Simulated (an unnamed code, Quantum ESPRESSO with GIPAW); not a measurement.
# Working through the 13C shielding tensor of Y2CN2O2

A GIPAW calculation (PBEsol, plane-wave PAW, Quantum ESPRESSO with GIPAW in a patched development version; no macroscopic shape term) gives this shielding tensor, in ppm and Cartesian axes, for one C site of Y2CN2O2 (atom 13; CN2; site symmetry -6m2):

```
    -83.33        0.00        0.00
      0.00      -83.33        0.00
      0.00        0.00      252.05
```

The cell is the P6_3/mmc form of a database entry, atoms relaxed, static and at 0 K.

To turn shieldings into shifts, lines fitted to measured solids are used. 13C: δ = (162.2 − σ), zero at TMS, fitted to 6 measured values, from C, KHCO3, Li2CO3, MgCO3, Na2CO3 and SiC, with a scatter of 0.77 ppm r.m.s., on σ without the shape term. Kinds of site that fitted badly were split off after the misses were seen, so the scatter is that of the points kept.

**Task.** Find the isotropic shielding, the principal values, span and skew, and the reduced anisotropy and asymmetry, and turn them into shifts.

1. The isotropic value is a third of the trace: (-83.33 − 83.33 + 252.05) / 3 = 28.5 ppm.

2. Line positions depend to first order on the symmetric part alone, (σ + σᵀ)/2, which here differs from the tensor by rounding at most. Less the isotropic value it is

```
   -111.79        0.00        0.00
      0.00     -111.79        0.00
      0.00        0.00      223.59
```

3. For this traceless matrix D, let p = tr(D²)/6 = 12498 and q = det(D)/2 = 1397165. With φ = arccos(q / p^(3/2)) / 3 = 0.00°, the eigenvalues are 2√p cos(φ + 120°·m): 223.6, -111.8 and -111.8. So σ11 = -83.3, σ22 = -83.3 and σ33 = 252.1 ppm.

4. Span Ω = σ33 − σ11 = 335.4 ppm. Skew κ = 3(σ_iso − σ22)/Ω = 1.00.

5. In the Haeberlen order, zz is the value farthest from σ_iso (252.1), yy the nearest (-83.3). The reduced anisotropy is σ_zz − σ_iso = 223.6 ppm and η = (σ_yy − σ_xx)/(σ_zz − σ_iso) = 0.00. η = 0 and κ = ±1 follow from the axis through the site.

6. On the shift scale δ = (162.2 − σ): δ_iso = 133.8 ppm, δ11 = 245.6, δ22 = 245.6, δ33 = -89.8 ppm. From the shielding alone, a static powder pattern of a rigid site has its edges at δ11 and δ33 and its peak at δ22. The line's scatter, 0.77 ppm, is the least error to expect on δ_iso.

Wall times in the study that this comes from, which may hold more runs than are used here (PBEsol, Y2CN2O2, 14 atoms, k-mesh 6×6×2, cutoff 55 Ry), all on 4 MPI ranks of Intel Xeon Platinum 8488C (Sapphire Rapids), shared host:

| program | run | wall time |
| --- | --- | --- |
| Quantum ESPRESSO's pw.x | SCF | 98 s |
| Quantum ESPRESSO's gipaw.x | NMR shieldings | 16 min |

Each time is that of one step. Some steps read the files of earlier runs, which need not all be listed here.

[Banner, clock, file and message-heading lines were taken out of the pw.x and gipaw.x logs.]

[Logs are printed without paths, hosts, clocks, repeated set-up lines and the standing remarks that a program may print on its own settings, such as how far it seeks lower states.]

[Hosts, paths, dates, database ids (printed as entryN), source tags and the programs' standing remarks are cut or masked in the printed files.]

[This study's Quantum ESPRESSO runs used a patched development version (8.0dev).]
